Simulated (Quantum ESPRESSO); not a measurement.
# Monolayer InSe, strain +4 %: surface electronic structure

Wanted: the bands by layer, the work function or ionisation potential, and valence spectra of monolayer InSe, strain +4 %. Spin–orbit coupling is left out of the bands unless a step names it.

Calculated with Quantum ESPRESSO 7.5; DFT, PBEsol, plane waves, ultrasoft GBRV pseudopotentials, scalar-relativistic.

Most raw output is cut from this account.

## Step 1: The starting structure

The cell holds 4 atoms: 2 Se and 2 In. Cell: a = 4.160 Å, b = 4.160 Å, c = 20.358 Å, α = 90.0°, β = 90.0°, γ = 120.0°. It derives from InSe. How the cell was made: sheets cut from a layered crystal; 1 sheet; biaxial strain (%): 4. Regions: L1, 1 atom (1 Se); L2, 1 atom (1 In); L3, 1 atom (1 In); rest, 1 atom (1 Se). Vacuum lies along c.

## Step 2: Relaxing the atoms

Levels and vacuum steps follow bond lengths, so the atoms are relaxed first. A dispersion term is on.

relax.in

```
&control
  calculation = 'relax'
  prefix = 'pes'
  outdir = './tmp'
  pseudo_dir = './pp'
  tprnfor = .true.
  nstep = 45
  forc_conv_thr = 0.00117
/
&system
  ibrav = 0
  nat = 4
  ntyp = 2
  ecutwfc = 40.0
  ecutrho = 200.0
  occupations = 'smearing'
  nbnd = 27
  smearing = 'fd'
  degauss = 0.00147
  vdw_corr = 'dft-d3'
  dftd3_version = 4
/
&electrons
  conv_thr = 2.4e-08
  mixing_beta = 0.3
  electron_maxstep = 120
  mixing_mode = 'local-TF'
/
&ions
/
ATOMIC_SPECIES
Se 78.9710 se_pbesol_v1.uspp.F.UPF
In 114.8180 in_pbesol_v1.4.uspp.F.UPF
CELL_PARAMETERS angstrom
 4.160000000 0.000000000 0.000000000
 -2.080000000 3.602665680 0.000000000
 0.000000000 0.000000000 20.357712000
ATOMIC_POSITIONS crystal
Se 0.333333333 0.666666667 0.631589247
In 0.666666667 0.333333333 0.569360054
In 0.666666667 0.333333333 0.430805780
Se 0.333333333 0.666666667 0.368410753
K_POINTS automatic
6 6 1 0 0 0
```

The run is started by

```bash
> OMP_NUM_THREADS=1 mpirun -n 4 pw.x -nk 4 -in relax.in > relax.out
```

It took 2.3 min on 4 MPI ranks of Arm Neoverse V2, shared host; 9.1 min of CPU time.

The steps of the relaxation:

```csv
step,energy less that of the first step (eV),largest force (eV/Å)
1,0.0000,0.5028
2,-0.0105,0.4222
3,-0.0192,0.3440
4,-0.0287,0.2392
5,-0.0377,0.2307
6,-0.0437,0.2915
7,-0.0475,0.2461
8,-0.0510,0.0936
9,-0.0516,0.0214
```

The atoms that moved most (Å):

```csv
atom,dx,dy,dz,length
Se4,0.000,0.000,0.120,0.120
Se1,0.000,0.000,-0.118,0.118
In2,0.000,0.000,-0.029,0.029
In3,0.000,0.000,0.027,0.027
```

Final coordinates:

```xyz
4
Lattice="4.1600 0.0000 0.0000 -2.0800 3.6027 0.0000 0.0000 0.0000 20.3577" Properties=species:S:1:pos:R:3
Se    0.0000    2.4018   12.7397
In    2.0800    1.2009   11.5619
In    2.0800    1.2009    8.7970
Se    0.0000    2.4018    7.6202
```

Numbers from this step:

| Item | Value |
| --- | --- |
| free energy | -4805.0142 eV |
| Fermi energy | -0.9142 eV |
| gap on the k-mesh | 0.9098 eV |

The relaxation ends 13 meV an atom lower, with a largest force of 0.021 eV/Å.

## Step 3: Self-consistent run

The self-consistent run comes first.

scf.in

```
&control
  calculation = 'scf'
  prefix = 'pes'
  outdir = './tmp'
  pseudo_dir = './pp'
  tprnfor = .true.
/
&system
  ibrav = 0
  nat = 4
  ntyp = 2
  ecutwfc = 40.0
  ecutrho = 200.0
  occupations = 'smearing'
  nbnd = 28
  smearing = 'fd'
  degauss = 0.00147
/
&electrons
  conv_thr = 2.4e-08
  mixing_beta = 0.3
  electron_maxstep = 120
  mixing_mode = 'local-TF'
/
ATOMIC_SPECIES
Se 78.9710 se_pbesol_v1.uspp.F.UPF
In 114.8180 in_pbesol_v1.4.uspp.F.UPF
CELL_PARAMETERS angstrom
 4.160000150 0.000000000 0.000000000
 -2.080000080 3.602664130 0.000000000
 0.000000000 0.000000000 20.357713690
ATOMIC_POSITIONS crystal
Se 0.333333330 0.666666670 0.625791280
In 0.666666670 0.333333330 0.567938080
In 0.666666670 0.333333330 0.432119260
Se 0.333333330 0.666666670 0.374317210
K_POINTS automatic
6 6 1 0 0 0
```

The run is started by

```bash
> OMP_NUM_THREADS=1 mpirun -n 4 pw.x -nk 4 -in scf.in > scf.out
```

Elapsed: 21 s, on 4 MPI ranks.

This step gave:

- free energy: -4804.2649 eV
- Fermi energy: -0.9119 eV
- gap on the k-mesh: 0.9097 eV

## Step 4: Planar potential and vacuum level

pp.x writes the bare plus Hartree potential and average.x takes its planar mean, whose flat part in the vacuum is the vacuum level.

pp.in

```
&inputpp
  prefix = 'pes'
  outdir = './tmp'
  filplot = 'v.dat'
  plot_num = 11
/
```

average.in

```
1
v.dat
1.0
400
3
3.779
```

The run is started by

```bash
> OMP_NUM_THREADS=1 pp.x -in pp.in > pp.out
> OMP_NUM_THREADS=1 average.x < average.in > average.out
```

Run time: 2.1 s. Hardware: 1 MPI rank.

This step gave:

```yaml
ionisation_potential_upper_face: 5.782 eV
upper_vacuum_level_less_the_lowest_empty_level_kohn_sham_affinity: 4.873 eV
ionisation_potential_lower_face: 5.782 eV
```

From the valence-band maximum. The planar mean, electrostatic potential by z:

```csv
z (Å),"planar mean, electrostatic potential (eV)"
0.0,5.78
0.5,5.78
1.0,5.78
1.5,5.78
2.0,5.78
2.5,5.78
3.0,5.78
3.5,5.78
4.0,5.78
4.5,5.78
5.0,5.76
5.5,5.71
6.0,5.47
6.5,4.43
7.0,-0.0344
7.5,-8.61
8.0,-8.95
8.5,-8.38
9.0,-7.55
9.5,-1.43
10.0,2.89
10.5,2.29
11.0,-3.37
11.5,-8.41
12.0,-8.01
12.5,-9.53
13.0,-6.69
13.5,1.94
14.0,4.89
14.5,5.58
15.0,5.74
15.5,5.77
16.0,5.78
16.5,5.78
17.0,5.78
17.5,5.78
18.0,5.78
18.5,5.78
19.0,5.78
19.5,5.78
20.0,5.78
```

## Step 5: Bands by layer

The bands are solved at chosen points on the fixed potential, and their plane-wave coefficients give each state's share by layer.

bands.in

```
&control
  calculation = 'bands'
  prefix = 'pes'
  outdir = './tmp'
  pseudo_dir = './pp'
  verbosity = 'high'
/
&system
  ibrav = 0
  nat = 4
  ntyp = 2
  ecutwfc = 40.0
  ecutrho = 200.0
  occupations = 'smearing'
  nbnd = 28
  smearing = 'fd'
  degauss = 0.00147
/
&electrons
  conv_thr = 2.4e-08
  mixing_beta = 0.3
  electron_maxstep = 120
  mixing_mode = 'local-TF'
  diago_full_acc = .true.
/
ATOMIC_SPECIES
Se 78.9710 se_pbesol_v1.uspp.F.UPF
In 114.8180 in_pbesol_v1.4.uspp.F.UPF
CELL_PARAMETERS angstrom
 4.160000150 0.000000000 0.000000000
 -2.080000080 3.602664130 0.000000000
 0.000000000 0.000000000 20.357713690
ATOMIC_POSITIONS crystal
Se 0.333333330 0.666666670 0.625791280
In 0.666666670 0.333333330 0.567938080
In 0.666666670 0.333333330 0.432119260
Se 0.333333330 0.666666670 0.374317210
K_POINTS crystal
48
 0.33333333 0.33333333 0.00000000 1
 0.31666667 0.31666667 0.00000000 1
 0.30000000 0.30000000 0.00000000 1
 0.28333333 0.28333333 0.00000000 1
 0.26666667 0.26666667 0.00000000 1
 0.25000000 0.25000000 0.00000000 1
 ! [... 40 more points ...]
 0.36666667 0.26666667 0.00000000 1
 0.35000000 0.30000000 0.00000000 1
```

The run is started by

```bash
> OMP_NUM_THREADS=1 mpirun -n 4 pw.x -nk 4 -in bands.in > bands.out
```

The job ended after 55 s (4 MPI ranks; 3.7 min of CPU time).

A(k,E), total over k along the path and E. Zero: valence-band maximum.

Ten even steps from '0' (0.0 eV⁻¹) to '9' (5.6 eV⁻¹), each cell a mean:
```
000012344323332345554322354100
222222100123233222111233332222
000011234200000110000000000000
334454321210000221000000001333
221000221012122113443211244222
000000001200100221012344300000
000000000022112000000000000000
000000000001210000000000000000
000000012221112221000000000000
000022210011211011222000000000
222200001359996421001222222222
432222356552125555555444333334
222124533200000232233444553222
012564220000000002222222233210
443100001222222220000000001344
100000121000000012100000000001
000012100000000000121000000000
222210000000000000001222222222
000112222222222222221001100000
222110000000000000001222222222
000000000000000000000000000000
000000000000000000000000000000
```
Columns: k along the path (Å⁻¹) from 0 to 2.38; rows upwards: E (eV) from -7.23 to 4.82.

A(k,E), top over k along the path and E. Zero: valence-band maximum.

Ten even steps from '_' (0.01 eV⁻¹) to '@' (2.62 eV⁻¹), each cell a mean:
```
________....::--::......::......::--------::....::----______
............________..................__..::::::::::........
____________..::::..________________________________________
::::::------::....::..________....____________________::::::
..__________..::..__..::..::::__..------::....__..--::......
________________..::____..____....____....::----::__________
____________________....__..::______________________________
______________________......________________________________
______________......................________________________
________........____....::....____........__________________
........________..--++@@@@@@**==::..______..................
--::::::::::--++**++++::....++++++++++++======----::::::----
::::::..::====----::__________::--::::::----========::::::::
__..::==++--::::__________________::::..........::::--::..__
----::..________..::..........::..__________________..::----
____________..::..________________::..______________________
________..::..______________________..::..__________________
::::::::..______________________________..::::::::::::::::::
________............__________............__________________
........__________________________________..................
____________________________________________________________
____________________________________________________________
```
Columns: k along the path (Å⁻¹) from 0 to 2.38; rows upwards: E (eV) from -7.23 to 4.82.

A(k,E), middle over k along the path and E. Zero: valence-band maximum.

Ten even steps from '_' (0.01 eV⁻¹) to '@' (1.09 eV⁻¹), each cell a mean:
```
________..--++****++++++**++++++##%%@@@@%%**++++%%@@**..____
####**++++--..____::++**++****------::..::==++++++++****####
......::::::--++**++..________::..____________________......
++**%%@@@@%%**==::::__________::--..________________::++**++
**++--......::::..__..........__..==**++--::....--####++****
__________________..__________....____::--++++**==..________
____________________..______..______________________________
____________________________________________________________
____________..::::::::......::::::::..______________________
______..--==--....____......____....--==--..________________
====++==..__________..::::::....________..==++++++++++++====
++--::........::::....______......::::::::::::::::::::--==++
::----::..::::......____________..........::::::::--------::
____..==++==::..__________________..::::--========--::..____
::::::..________..::::::::::::::..__________________..::::::
______________..__________________..________________________
__________....________________________..____________________
........________________________________....................
__......--==++****##############******==::..________________
--------::..__________________________..::--========--------
____________________________________________________________
____________________________________________________________
```
Columns: k along the path (Å⁻¹) from 0 to 2.38; rows upwards: E (eV) from -7.23 to 4.82.

Peaks of A(k,E) at the labelled points: for each region the eleven nearest the zero at most, each over 6 % of that point's highest, and the highest may be left out; weight and spread sum the levels within three half widths or 0.3 eV, so near peaks share levels. Peaks of the spectral function, the first 40 of 77 rows:

```csv
point,weight on,E (eV),A (1/eV),weight near the peak,rms spread of levels (eV)
K,total,-4.89,3.256,1,0
K,total,-3.35,3.483,1,0
K,total,-3.01,3.495,1,0
K,total,-1.89,3.408,1,0
K,total,-1.35,4.342,2,0.077
K,total,-1.23,4.307,2,0.077
K,total,2.57,3.38,1,0
K,total,2.99,3.406,1,0
K,total,3.99,3.268,1,0
K,top,-5.77,1.004,0.31,0
K,top,-4.89,1.417,0.437,0
K,top,-3.35,1.412,0.403,0
K,top,-3.01,1.556,0.45,0
K,top,-1.89,1.24,0.364,0
K,top,-1.35,1.638,0.669,0.074
K,top,2.57,0.708,0.202,0
K,top,2.99,1.113,0.335,0
K,top,3.99,0.717,0.217,0
K,middle,-5.77,1.015,0.32,0
K,middle,-4.89,0.305,0.09,0
K,middle,-3.35,0.501,0.148,0
K,middle,-3.01,0.295,0.076,0
K,middle,-1.89,0.735,0.215,0
K,middle,-1.21,1.693,0.598,0.058
K,middle,2.57,1.822,0.555,0
K,middle,2.99,1.004,0.279,0
K,middle,3.99,1.761,0.545,0
Γ,total,-5.37,3.186,1,0
Γ,total,-2.91,3.207,1,0
Γ,total,-0.95,10.39,4,0.048
Γ,total,-0.11,3.398,1,0
Γ,total,0.91,3.286,1,0
Γ,total,2.15,3.251,1,0
Γ,total,4.35,6.447,2,0
Γ,top,-5.37,0.573,0.179,0
Γ,top,-2.91,1.199,0.373,0
Γ,top,-0.93,4.889,1.881,0.048
Γ,top,-0.11,1.352,0.393,0
Γ,top,0.91,1.43,0.436,0
Γ,top,2.15,1.32,0.406,0
```

States with weight above 0.08 nearest the zero at K of the zone, within the window kept, -5.9 to 4.8 eV (levels that the program groups as degenerate share a row):

```csv
E (eV),"weight, total","weight, top","weight, middle"
-5.78,1.00,0.31,0.32
-4.89,1.00,0.44,0.09
-3.35,1.00,0.40,0.15
-3.01,1.00,0.45,0.08
-1.89,1.00,0.36,0.21
-1.37,1.00,0.42,0.10
-1.21,1.00,0.24,0.50
2.57,1.00,0.20,0.56
2.99,1.00,0.34,0.28
3.99,1.00,0.22,0.55
```

States with weight above 0.08 nearest the zero at Γ of the zone, within the window kept, -5.9 to 4.8 eV (levels that the program groups as degenerate share a row):

```csv
E (eV),"weight, total","weight, top","weight, middle"
-5.37,1.00,0.18,0.59
-2.92,1.00,0.37,0.19
-0.99,2.00,0.90,0.10
-0.90,2.00,0.98,0.06
-0.10,1.00,0.39,0.18
0.91,1.00,0.44,0.09
2.15,1.00,0.41,0.18
4.36,2.00,0.55,0.78
```

States with weight above 0.08 nearest the zero at M of the zone, within the window kept, -5.9 to 4.8 eV (levels that the program groups as degenerate share a row):

```csv
E (eV),"weight, total","weight, top","weight, middle"
-5.01,1.00,0.44,0.09
-2.61,1.00,0.31,0.34
-1.98,1.00,0.43,0.10
-1.77,1.00,0.47,0.06
-1.59,1.00,0.41,0.12
-1.01,1.00,0.29,0.39
1.99,1.00,0.26,0.18
1.99,1.00,0.43,0.34
4.12,1.00,0.33,0.28
4.35,1.00,0.34,0.32
```

## Step 6: Outcome

```json
{
  "ionisation potential": "5.78 eV",
  "electron affinity (Kohn–Sham)": "4.87 eV"
}
```

The valence top of monolayer InSe, strain +4 % lies 5.78 eV below the vacuum and the lowest empty level 4.87 eV. The gap on the path is indirect, from a point between K and Γ to Γ. The strain counts from the parent's lattice, not from this functional's own. Spin–orbit coupling is left out, which matters for the heavy atoms here. The affinity uses the Kohn–Sham gap, which is too small, so the true affinity is lower and the true ionisation potential usually higher.

[Logs are printed without paths, hosts, clocks, repeated set-up lines and the standing remarks that a program may print on its own settings, such as how far it seeks lower states.]

[Hosts, paths, dates, database ids (printed as entryN), source tags and the programs' standing remarks are cut or masked in the printed files.]

[Maps of the electrostatic potential energy from the unnamed code leave out the sawtooth potential of an applied field or a dipole correction, so their vacuum need not be flat; work functions include it.]
